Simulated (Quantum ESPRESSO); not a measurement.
# DyAl3: parallel and opposed starts, part 2 of 3

Does DyAl3 prefer parallel or opposed moments, or none?

Quantum ESPRESSO 7.5; PBE with U = 7.5 eV on Dy f (atomic projectors); plane waves with SSSP 1.3 efficiency PBE potentials, no spin-orbit coupling.

So far: Set-up; Run 1 (ferro +).

### Step 3. Start 2: antiferro q=(0,0,1/2) +−

This order needs a doubled cell of 8 atoms. The wavevector q is in fractions of the reciprocal vectors of the crystal's primitive cell, as the cells of these inputs are built from it; moments change sign between cells as cos(2π q·R).

Input file pw.in:

```
&CONTROL
  calculation = 'scf'
  prefix = 'pwscf'
  outdir = './tmp'
  pseudo_dir = './pseudo'
  disk_io = 'nowf'
/
&SYSTEM
  ibrav = 0
  nat = 8
  ntyp = 3
  ecutwfc = 30
  ecutrho = 360
  nbnd = 40
  occupations = 'smearing'
  smearing = 'fd'
  degauss = 0.00734986
  nspin = 2
  starting_magnetization(1) = 0.25
  starting_magnetization(2) = -0.25
  starting_magnetization(3) = 0
/
&ELECTRONS
  conv_thr = 1.6d-08
  electron_maxstep = 150
  mixing_beta = 0.3
/
ATOMIC_SPECIES
Dy1   162.5000 Dy.paw.z_20.atompaw.wentzcovitch.v1.2.upf
Dy2   162.5000 Dy.paw.z_20.atompaw.wentzcovitch.v1.2.upf
Al     26.9815 Al.pbe-n-kjpaw_psl.1.0.0.UPF
CELL_PARAMETERS bohr
   7.9907872880    0.0000000000    0.0000000000
   0.0000000000    7.9907872880    0.0000000000
   0.0000000000    0.0000000000   15.9815745761
ATOMIC_POSITIONS crystal
Dy1     0.0000000000    0.0000000000    0.0000000000
Dy2     0.0000000000    0.0000000000    0.5000000000
Al      0.0000000000    0.5000000000    0.2500000000
Al      0.0000000000    0.5000000000    0.7500000000
Al      0.5000000000    0.0000000000    0.2500000000
Al      0.5000000000    0.0000000000    0.7500000000
Al      0.5000000000    0.5000000000    0.0000000000
Al      0.5000000000    0.5000000000    0.5000000000
K_POINTS automatic
6 6 3 0 0 0
HUBBARD {atomic}
U Dy1-4f 7.5000
U Dy2-4f 7.5000
```

Command:

```bash
$ OMP_NUM_THREADS=1 mpirun -n 2 pw.x -nk 2 -in pw.in > pw.out
```

What it wrote:

```text
[banner, memory and clock lines left out]
Program PWSCF v.7.5 starts

     file Dy.paw.z_20.atompaw.wentzcovitch.v1.2.upf: wavefunction(s)  6S 0P 5D 0D 4F 0F renormalized
     file Dy.paw.z_20.atompaw.wentzcovitch.v1.2.upf: wavefunction(s)  6S 0P 5D 0D 4F 0F renormalized
     file Al.pbe-n-kjpaw_psl.1.0.0.UPF: wavefunction(s)  3S 3P renormalized
     Message from routine setup:
     using ibrav=0 with symmetry is DISCOURAGED, use correct ibrav instead

     bravais-lattice index     =            0
     lattice parameter (alat)  =       7.9908  a.u.
     unit-cell volume          =    1020.4664 (a.u.)^3
     number of atoms/cell      =            8
     number of atomic types    =            3
     number of electrons       =        58.00
     number of Kohn-Sham states=           40
     kinetic-energy cutoff     =      30.0000  Ry
     charge density cutoff     =     360.0000  Ry
     scf convergence threshold =      1.6E-08
     mixing beta               =       0.3000
     number of iterations used =            8  plain     mixing
     Exchange-correlation= SLA  PW   PBX  PBC
                           (   1   4   3   4   0   0   0)
     Hubbard projectors: atomic
     Hubbard parameters of DFT+U (Dudarev formulation) in eV:
     U(Dy1-4f) =  7.5000
     U(Dy2-4f) =  7.5000

     Internal variables: lda_plus_u =T, lda_plus_u_kind = 0

     Internal variables: orbital_resolved =F, hub_pot_fix =F, apply_U = F

     celldm(1)=   7.990787  celldm(2)=   0.000000  celldm(3)=   0.000000
     celldm(4)=   0.000000  celldm(5)=   0.000000  celldm(6)=   0.000000

     crystal axes: (cart. coord. in units of alat)
               a(1) = (   1.000000   0.000000   0.000000 )
               a(2) = (   0.000000   1.000000   0.000000 )
               a(3) = (   0.000000   0.000000   2.000000 )

     reciprocal axes: (cart. coord. in units 2 pi/alat)
               b(1) = (  1.000000  0.000000  0.000000 )
               b(2) = (  0.000000  1.000000  0.000000 )
               b(3) = (  0.000000  0.000000  0.500000 )

     PseudoPot. # 1 for Dy read from file:
     Dy.paw.z_20.atompaw.wentzcovitch.v1.2.upf
     Pseudo is Projector augmented-wave + core cor, Zval = 20.0

     PseudoPot. # 2 for Dy read from file:
     Dy.paw.z_20.atompaw.wentzcovitch.v1.2.upf
     Pseudo is Projector augmented-wave + core cor, Zval = 20.0

     PseudoPot. # 3 for Al read from file:
     Al.pbe-n-kjpaw_psl.1.0.0.UPF
     Pseudo is Projector augmented-wave + core cor, Zval =  3.0

     atomic species   valence    mass     pseudopotential
     Dy1              20.00   162.50000     Dy( 1.00)
     Dy2              20.00   162.50000     Dy( 1.00)
     Al                3.00    26.98150     Al( 1.00)

     Starting magnetic structure
     atomic species   magnetization
     Dy1             0.250
     Dy2            -0.250
     Al              0.000

     16 Sym. Ops., with inversion, found

   Cartesian axes

     site n.     atom                  positions (alat units)
         1        Dy1    tau(   1) = (   0.0000000   0.0000000   0.0000000  )
         2        Dy2    tau(   2) = (   0.0000000   0.0000000   1.0000000  )
         3        Al     tau(   3) = (   0.0000000   0.5000000   0.5000000  )
         4        Al     tau(   4) = (   0.0000000   0.5000000   1.5000000  )
         5        Al     tau(   5) = (   0.5000000   0.0000000   0.5000000  )
         6        Al     tau(   6) = (   0.5000000   0.0000000   1.5000000  )
         7        Al     tau(   7) = (   0.5000000   0.5000000   0.0000000  )
         8        Al     tau(   8) = (   0.5000000   0.5000000   1.0000000  )

     number of k points=    20  Fermi-Dirac smearing, width (Ry)=  0.0073
                       cart. coord. in units 2pi/alat
        k(    1) = (   0.0000000   0.0000000   0.0000000), wk =   0.0092593
        k(    2) = (   0.0000000   0.0000000   0.1666667), wk =   0.0185185
        k(    3) = (   0.0000000   0.1666667   0.0000000), wk =   0.0370370
        k(    4) = (   0.0000000   0.1666667   0.1666667), wk =   0.0740741
        k(    5) = (   0.0000000   0.3333333   0.0000000), wk =   0.0370370
        [... 15 further k-points ...]

     Dense  grid:   117837 G-vectors     FFT dimensions: (  50,  50, 100)

     Smooth grid:    22679 G-vectors     FFT dimensions: (  27,  27,  60)

     Generating pointlists ...
     new r_m :   0.2917 (alat units)  2.3308 (a.u.) for type    1
     new r_m :   0.2917 (alat units)  2.3308 (a.u.) for type    2
     new r_m :   0.2917 (alat units)  2.3308 (a.u.) for type    3

     Initial potential from superposition of free atoms

     starting charge      57.9786, renormalised to      58.0000

     STARTING HUBBARD OCCUPATIONS:

     =================== HUBBARD OCCUPATIONS ===================
     ------------------------ ATOM    1 ------------------------
     Tr[ns(  1)] (up, down, total) =   7.00000  2.00000  9.00000
     Atomic magnetic moment for atom   1 =   5.00000
     [... lines left out ...]
     ------------------------ ATOM    2 ------------------------
     Tr[ns(  2)] (up, down, total) =   2.00000  7.00000  9.00000
     Atomic magnetic moment for atom   2 =  -5.00000
     [... lines left out ...]
     Number of occupied Hubbard levels =   18.0000

     Atomic wfc used for Hubbard projectors are NOT orthogonalized

     Starting wfcs are   88 randomized atomic wfcs
     Checking if some PAW data can be deallocated...

     Self-consistent Calculation

     iteration #  1     ecut=    30.00 Ry     beta= 0.30
     Davidson diagonalization with overlap
     ethr =  1.00E-02,  avg # of iterations =  2.1

     =================== HUBBARD OCCUPATIONS ===================
     ------------------------ ATOM    1 ------------------------
     Tr[ns(  1)] (up, down, total) =   7.09627  3.55592 10.65219
     Atomic magnetic moment for atom   1 =   3.54035
     [... lines left out ...]
     ------------------------ ATOM    2 ------------------------
     Tr[ns(  2)] (up, down, total) =   0.79038  7.09561  7.88599
     Atomic magnetic moment for atom   2 =  -6.30523
     [... lines left out ...]
     Number of occupied Hubbard levels =   18.5382

     total energy              =   -1789.09576652 Ry
     estimated scf accuracy    <       3.41889690 Ry

     total magnetization       =    -2.77 Bohr mag/cell
     absolute magnetization    =    10.73 Bohr mag/cell

     iteration #  2     ecut=    30.00 Ry     beta= 0.30
     Davidson diagonalization with overlap
     ethr =  5.89E-03,  avg # of iterations =  7.5

     total energy              =   -1786.40951409 Ry
     estimated scf accuracy    <     158.49255330 Ry

     total magnetization       =    -0.70 Bohr mag/cell
     absolute magnetization    =     1.61 Bohr mag/cell

     [... further iterations left out ...]

     iteration # 62     ecut=    30.00 Ry     beta= 0.30
     Davidson diagonalization with overlap
     ethr =  7.01E-11,  avg # of iterations =  3.4

     total energy              =   -1791.63249664 Ry
     estimated scf accuracy    <       0.00000004 Ry

     total magnetization       =    -0.00 Bohr mag/cell
     absolute magnetization    =     8.84 Bohr mag/cell

     iteration # 63     ecut=    30.00 Ry     beta= 0.30
     Davidson diagonalization with overlap
     ethr =  6.35E-11,  avg # of iterations =  2.8

     Magnetic moment per site  (integrated on atomic sphere of radius R)
     atom   1 (R=0.292)  charge= 18.0502  magn=  4.2966
     atom   2 (R=0.292)  charge= 18.0502  magn= -4.2968
     atom   3 (R=0.292)  charge=  1.9134  magn= -0.0000
     atom   4 (R=0.292)  charge=  1.9134  magn= -0.0000
     atom   5 (R=0.292)  charge=  1.9134  magn= -0.0000
     atom   6 (R=0.292)  charge=  1.9134  magn= -0.0000
     atom   7 (R=0.292)  charge=  1.9156  magn= -0.0231
     atom   8 (R=0.292)  charge=  1.9156  magn=  0.0231

     End of self-consistent calculation

     =================== HUBBARD OCCUPATIONS ===================
     ------------------------ ATOM    1 ------------------------
     Tr[ns(  1)] (up, down, total) =   7.05771  2.74354  9.80125
     Atomic magnetic moment for atom   1 =   4.31417
     [... lines left out ...]
     ------------------------ ATOM    2 ------------------------
     Tr[ns(  2)] (up, down, total) =   2.74337  7.05773  9.80111
     Atomic magnetic moment for atom   2 =  -4.31436
     [... lines left out ...]
     Number of occupied Hubbard levels =   19.6024

     [... lines left out ...]
     the Fermi energy is     9.9535 ev

!    total energy              =   -1791.63249665 Ry
     total all-electron energy =     -4468.489186 Ry
     estimated scf accuracy    <          2.5E-09 Ry
     smearing contrib. (-TS)   =      -0.01061891 Ry
     internal energy E=F+TS    =   -1791.62187773 Ry

     The total energy is F=E-TS. E is the sum of the following terms:
     one-electron contribution =    -432.76935825 Ry
     hartree contribution      =     243.49687530 Ry
     xc contribution           =     -71.99565985 Ry
     ewald contribution        =    -363.59119207 Ry
     Hubbard energy            =       0.10005437 Ry
     one-center paw contrib.   =   -1166.86259724 Ry

     total magnetization       =    -0.00 Bohr mag/cell
     absolute magnetization    =     8.84 Bohr mag/cell

     convergence has been achieved in  63 iterations
```

The job ended after 11 min (2 MPI ranks of Arm Neoverse V2, shared host; peak memory 1.4 GiB).

Spin moment in the atom's sphere by atom:

| atom | spin moment in the atom's sphere (μB) |
| --- | --- |
| Dy1 | 4.30 |
| Dy2 | -4.30 |
| Al3 | 0.00 |
| Al4 | 0.00 |
| Al5 | 0.00 |
| Al6 | 0.00 |
| Al7 | -0.02 |
| Al8 | 0.02 |

Read from the output:

- smearing term TS: 0.1445 eV
- magnetization: 0 μB
- absolute magnetization: 8.839 μB
- final state: antiferromagnetic

Spin density in the ac plane at fractional y = 0.000, with atoms of Dy and Al within 0.2 Å of it.

Ten even steps from '_' (-6.3 e/Å³) to '@' (6.3 e/Å³), each cell a mean:
```
@@##++++++++++++++++++++**%%
**++++++++++====++++++++++++
++++++==================++++
++++++================++++++
++++++++============++++++++
++++++++============++++++++
========++++++++++++========
========++++++++++++++======
======++++++++++++++++++====
======++++++++++++++++++====
::--======================--
__..====================--__
__::====================--..
--============++============
======++++++++++++++++++====
======++++++++++++++++======
========++++++++++++========
========++++++++++++========
++++++++============++++++++
++++++++==============++++++
++++++==================++++
++++++==================++++
##**++++++++++++++++++++++**
@@%%++++++++++++++++++++**@@
```
Columns run along a (4.2 Å), rows up along c (8.5 Å). Atoms in or near the plane, at fractional coordinates: Dy at (0.00, 0.00), Dy at (0.00, 0.50), Al at (0.50, 0.25), Al at (0.50, 0.75).

Valence density in the ac plane at fractional y = 0.000, with atoms of Dy and Al within 0.2 Å of it. It is the smooth field of the valence electrons, not physical close to the nuclei.

Values in e/Å³, 24 rows by 14 columns, each cell a mean:
```
14 10  4  1  0  0  0  0  0  0  0  2  6 12
 5  4  1  0  0  0  0  0  0  0  0  1  2  5
 1  1  0  0  0  0  0  0  0  0  0  0  1  1
 0  0  0  0  0  0  0  0  0  0  0  0  0  0
 0  0  0  0  0  0  0  0  0  0  0  0  0  0
 0  0  0  0  0  0  0  0  0  0  0  0  0  0
 0  0  0  0  0  0  0  0  0  0  0  0  0  0
 0  0  0  0  0  0  0  0  0  0  0  0  0  0
 0  0  0  0  0  0  0  0  0  0  0  0  0  0
 2  2  1  0  0  0  0  0  0  0  0  0  1  2
10  7  2  1  0  0  0  0  0  0  0  1  4  8
17 11  4  1  0  0  0  0  0  0  0  2  7 15
14 10  4  1  0  0  0  0  0  0  0  2  6 12
 5  4  1  0  0  0  0  0  0  0  0  1  2  5
 1  1  0  0  0  0  0  0  0  0  0  0  1  1
 0  0  0  0  0  0  0  0  0  0  0  0  0  0
 0  0  0  0  0  0  0  0  0  0  0  0  0  0
 0  0  0  0  0  0  0  0  0  0  0  0  0  0
 0  0  0  0  0  0  0  0  0  0  0  0  0  0
 0  0  0  0  0  0  0  0  0  0  0  0  0  0
 0  0  0  0  0  0  0  0  0  0  0  0  0  0
 2  2  1  0  0  0  0  0  0  0  0  0  1  2
10  7  2  1  0  0  0  0  0  0  0  1  4  8
17 11  4  1  0  0  0  0  0  0  0  2  7 15
```
Columns run along a (4.2 Å), rows up along c (8.5 Å). Atoms in or near the plane, at fractional coordinates: Dy at (0.00, 0.00), Dy at (0.00, 0.50), Al at (0.50, 0.25), Al at (0.50, 0.75).

### Step 4. Run 3 (antiferro q=(0,1/2,1/2) +−)

The cell is doubled to 8 atoms to hold this order.

Input file pw.in:

```
&CONTROL
  calculation = 'scf'
  prefix = 'pwscf'
  outdir = './tmp'
  pseudo_dir = './pseudo'
  disk_io = 'nowf'
/
&SYSTEM
  ibrav = 0
  nat = 8
  ntyp = 3
  ecutwfc = 30
  ecutrho = 360
  nbnd = 40
  occupations = 'smearing'
  smearing = 'fd'
  degauss = 0.00734986
  nspin = 2
  starting_magnetization(1) = 0.25
  starting_magnetization(2) = -0.25
  starting_magnetization(3) = 0
/
&ELECTRONS
  conv_thr = 1.6d-08
  electron_maxstep = 150
  mixing_beta = 0.3
/
ATOMIC_SPECIES
Dy1   162.5000 Dy.paw.z_20.atompaw.wentzcovitch.v1.2.upf
Dy2   162.5000 Dy.paw.z_20.atompaw.wentzcovitch.v1.2.upf
Al     26.9815 Al.pbe-n-kjpaw_psl.1.0.0.UPF
CELL_PARAMETERS bohr
   7.9907872880    0.0000000000    0.0000000000
   0.0000000000   15.9815745761    0.0000000000
   0.0000000000    7.9907872880    7.9907872880
ATOMIC_POSITIONS crystal
Dy1     0.0000000000    0.0000000000    0.0000000000
Dy2     0.0000000000    0.5000000000    0.0000000000
Al      0.0000000000    0.0000000000    0.5000000000
Al      0.0000000000    0.5000000000    0.5000000000
Al      0.5000000000    0.7500000000    0.5000000000
Al      0.5000000000    0.2500000000    0.5000000000
Al      0.5000000000    0.2500000000    0.0000000000
Al      0.5000000000    0.7500000000    0.0000000000
K_POINTS automatic
6 3 6 0 0 0
HUBBARD {atomic}
U Dy1-4f 7.5000
U Dy2-4f 7.5000
```

What it wrote:

```text
     [... lines left out ...]
Program PWSCF v.7.5 starts
     [... lines left out ...]
     number of atoms/cell      =            8
     [... lines left out ...]
     number of electrons       =        58.00
     number of Kohn-Sham states=           40
     kinetic-energy cutoff     =      30.0000  Ry
     charge density cutoff     =     360.0000  Ry
     scf convergence threshold =      1.6E-08
     [... lines left out ...]
     16 Sym. Ops., with inversion, found
     [... lines left out ...]
     number of k points=    24  Fermi-Dirac smearing, width (Ry)=  0.0073
     [... lines left out ...]
     iteration # 54     ecut=    30.00 Ry     beta= 0.30
     [... lines left out ...]
     Magnetic moment per site  (integrated on atomic sphere of radius R)
     atom   1 (R=0.292)  charge= 17.8506  magn=  5.1099
     atom   2 (R=0.292)  charge= 17.8537  magn= -5.1094
     atom   3 (R=0.292)  charge=  1.9250  magn= -0.0014
     atom   4 (R=0.292)  charge=  1.9250  magn= -0.0014
     atom   5 (R=0.292)  charge=  1.9247  magn=  0.0000
     atom   6 (R=0.292)  charge=  1.9247  magn=  0.0000
     atom   7 (R=0.292)  charge=  1.9247  magn=  0.0000
     atom   8 (R=0.292)  charge=  1.9247  magn=  0.0000
     [... lines left out ...]
     Tr[ns(  1)] (up, down, total) =   7.09893  2.03517  9.13410
     [... lines left out ...]
     Tr[ns(  2)] (up, down, total) =   2.03672  7.09917  9.13589
     [... lines left out ...]
     the Fermi energy is    10.5669 ev
!    total energy              =   -1791.80891580 Ry
     [... lines left out ...]
     estimated scf accuracy    <       0.00000001 Ry
     smearing contrib. (-TS)   =      -0.00652525 Ry
     [... lines left out ...]
     total magnetization       =    -0.00 Bohr mag/cell
     absolute magnetization    =    10.63 Bohr mag/cell
     convergence has been achieved in  54 iterations
```

It took 10 min on 2 MPI ranks; peak memory 1.4 GiB; 21 min of CPU time.

Spin moment in the atom's sphere by atom:

| atom | spin moment in the atom's sphere (μB) |
| --- | --- |
| Dy1 | 5.11 |
| Dy2 | -5.11 |
| Al3 | 0.00 |
| Al4 | 0.00 |
| Al5 | 0.00 |
| Al6 | 0.00 |
| Al7 | 0.00 |
| Al8 | 0.00 |

Read from the output:

```yaml
smearing_term_ts: 0.08878 eV
magnetization: 0 μB
absolute_magnetization: 10.63 μB
final_state: antiferromagnetic
```

(Continued in part 3 of 3.)

[Logs and program files are shortened in this print: banners, set-up blocks, solver, clock and traceback lines can be left out without a mark of their own.]

[Logs are printed without paths, hosts, clocks, repeated set-up lines and the standing remarks that a program may print on its own settings, such as how far it seeks lower states.]

[Hosts, paths, dates, database ids (printed as entryN), source tags and the programs' standing remarks are cut or masked in the printed files.]

[Where a cell is said to come from a database of computed structures, the database is the Materials Project.]
